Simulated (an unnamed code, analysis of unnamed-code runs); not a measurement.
# Migration in GeP2O7 (P-1): V_O hop (2.5 Å), charge 0, part 2 of 4

Wanted: path and barrier of a jump of O in GeP2O7 (P-1) at charge 0. The case: V_O hop (2.5 Å), in a cell of 40 host atoms with 1 O taken out.

unnamed code; plane-wave PAW DFT, PBEsol; nudged elastic band between two relaxed defect structures.

So far: Starting point; Relaxation of the start point, charge 0.

## (3) Relaxation of the end point, charge 0

Level of this step: plane-wave PAW DFT, PBEsol; relaxation of all atoms of a defect supercell (unnamed code).

The end point is relaxed in the same cell and settings, so that the two energies compare.

q0.end/input.yaml

```yaml
crystal:
  lattice:
    - [2.89999901, 6.53140998, -0.0018195]
    - [-6.46768044, 6.52599553, -0.00755796]
    - [-0.38725102, -0.32745982, 7.77378949]
  atoms:
    - { symbol: Ge, position: [0.0, 0.5, 0.5] }
    - { symbol: Ge, position: [0.5, 0.0, 0.5] }
[... 1 atom line left out ...]
    - { symbol: Ge, position: [0.5, 0.5, 0.0] }
[... 1 atom line left out ...]
    - { symbol: P, position: [0.57080749, 0.68308715, 0.3106865] }
[... 4 atom lines left out ...]
    - { symbol: P, position: [0.32964405, 0.80922979, 0.76287654] }
[... 5 atom lines left out ...]
    - { symbol: O, position: [0.72437449, 0.57012838, 0.43941711] }
[... 2 atom lines left out ...]
    - { symbol: O, position: [0.36446521, 0.6681179, 0.3641005] }
[... 1 atom line left out ...]
    - { symbol: O, position: [0.13553479, 0.8318821, 0.6358995] }
[... 2 atom lines left out ...]
    - { symbol: O, position: [0.94884715, 0.64645121, 0.67606487] }
[... 2 atom lines left out ...]
    - { symbol: O, position: [0.429084, 0.635877, 0.807424] }
[... 6 atom lines left out ...]
    - { symbol: O, position: [0.59551319, 0.63863761, 0.12184335] }
    - { symbol: O, position: [0.26012337, 0.90808429, 0.92051838] }
    - { symbol: O, position: [0.76012337, 0.40808429, 0.92051838] }
[... 1 atom line left out ...]
    - { symbol: O, position: [0.73987663, 0.09191571, 0.07948162] }
basis:
  ecutwfc: 420
  xc_grid: 2
hamiltonian:
  xc: pbesol
kpoints:
  mp_grid: { grid: [1, 1, 1] }
scf:
  occupations: { method: fixed }
  max_iter: 100
output:
  forces: true
relax:
  f_tol: 0.02
  max_steps: 70
  random_displacement: { amplitude: 0.03, seed: 7013 }
```

Run with:

```sh
$ dft run input.yaml --threads 4 --pin off --max-ram 7536MiB --backend cpu --events-out ev --progress --plain --runs-dir out
```

Numbers of over 12 decimals in the logs are rounded to 6 here.

What it wrote:

```text
[...]
Crystal: 39 atoms, lattice volume = 475.514 Å³
Basis set: ecut = 420 eV, 9261 PW (Γ), exchange–correlation on 96×128×108 points (8 copies of the dense FFT grid, shifted against one another)
Bands: 168, of which v1, the nominal top of the filled ones, is band 129 counted from 1 (128 counted from 0)
Symmetry: 1 space group operations
k-points: 1
[...]
SCF iter   1: F=—  HF=-38086.284622 eV  |F-HF|=—  |Δ(HF+E_count)|=         —  Δρ=1.27e-2  dr2=6.74e-1  ethr=1.77e-3  ⟨swp⟩=6.0  Hψ=609  notcnv=0  defer=36
[...]
SCF iter   7: F=-38086.097853 eV  HF=-38086.097851 eV  |F-HF|=2.26e-6  |Δ(HF+E_count)|=   6.45e-6  Δρ=2.39e-5  dr2=3.24e-6  ethr=3.88e-9  ⟨swp⟩=5.0  Hψ=534  notcnv=0
SCF 1 converged in 7 iterations: F = -38086.097853 eV  dr2 = 3.24e-6
[...]
- { symbol: P, position: [0.566824, 0.678289, 0.319735] }
    - { symbol: P, position: [0.429177, 0.317968, 0.682546] }
    - { symbol: P, position: [0.941349, 0.810662, 0.693229] }
    - { symbol: P, position: [0.172130, 0.687455, 0.236131] }
    - { symbol: P, position: [0.666565, 0.184141, 0.235237] }
    - { symbol: P, position: [0.338783, 0.830715, 0.747674] }
    - { symbol: P, position: [0.827303, 0.310287, 0.761550] }
    - { symbol: O, position: [0.090270, 0.862583, 0.195506] }
    - { symbol: O, position: [0.566933, 0.356535, 0.183057] }
    - { symbol: O, position: [0.914322, 0.136845, 0.808628] }
    - { symbol: O, position: [0.213943, 0.080201, 0.449767] }
    - { symbol: O, position: [0.722175, 0.576576, 0.455876] }
    - { symbol: O, position: [0.279488, 0.418093, 0.542145] }
    - { symbol: O, position: [0.763567, 0.911799, 0.574613] }
    - { symbol: O, position: [0.365761, 0.652975, 0.368001] }
[...]
- { symbol: O, position: [0.260907, 0.927617, 0.909248] }
    - { symbol: O, position: [0.756623, 0.413151, 0.916532] }
    - { symbol: O, position: [0.242074, 0.591630, 0.076185] }
    - { symbol: O, position: [0.745226, 0.078959, 0.083392] }
[key lines of the parts left out:]
SCF converged after 7 iterations
Free energy (F): -38087.100435 eV
Fermi energy:    3.911358 eV
```

Run time: 4.7 s. Hardware: 4 threads of AMD EPYC 9R45, shared host; peak memory 0.61 GiB; 16 s of CPU time.

Relaxation path:

```
step  energy less that of the first step (eV)  largest force component (eV/Å)
   1                                   0.0000                          3.4575
   2                                  -0.5739                          1.9515
   3                                  -0.9286                          0.4982
   4                                  -0.9767                          0.3165
   5                                  -0.9967                          0.1603
   6                                  -1.0017                          0.0461
   7                                  -1.0026                          0.0189
```

The atoms that moved most (Å, from the sites as typed, ahead of the random displacement, the mean shift of all atoms taken out):

```
atom      dx      dy      dz  length
 P11  -0.106   0.207  -0.120   0.262
 O28  -0.082   0.237  -0.025   0.251
 O19   0.077  -0.199   0.108   0.239
 O36  -0.120   0.139  -0.089   0.204
 O25   0.146   0.128   0.023   0.195
 O27  -0.066  -0.162   0.082   0.193
 O18   0.095  -0.043  -0.144   0.178
 O32  -0.134   0.045  -0.106   0.177
```

Neighbours of O28 at the end:

```
atom  distance (Å)
 P11         1.556
 Ge4         1.937
 O36         2.528
 O22         2.592
 O37         2.615
 O35         2.702
 O32         2.749
 O38         2.811
```

Read from the output:

```yaml
free_energy: -38087.1004 eV
largest_move_from_the_ideal_geometry_of_this_structure_a_common_shift_of_the_far_atoms_taken_out: 0.3099 Å
```

The relaxation gained 1.003 eV and ended with a largest force component of 0.019 eV/Å. The end lies 0.030 eV below the start.

(Continued in part 3 of 4.)

[Logs are printed without paths, hosts, clocks, repeated set-up lines and the standing remarks that a program may print on its own settings, such as how far it seeks lower states.]

[Hosts, paths, dates, database ids (printed as entryN), source tags and the programs' standing remarks are cut or masked in the printed files.]
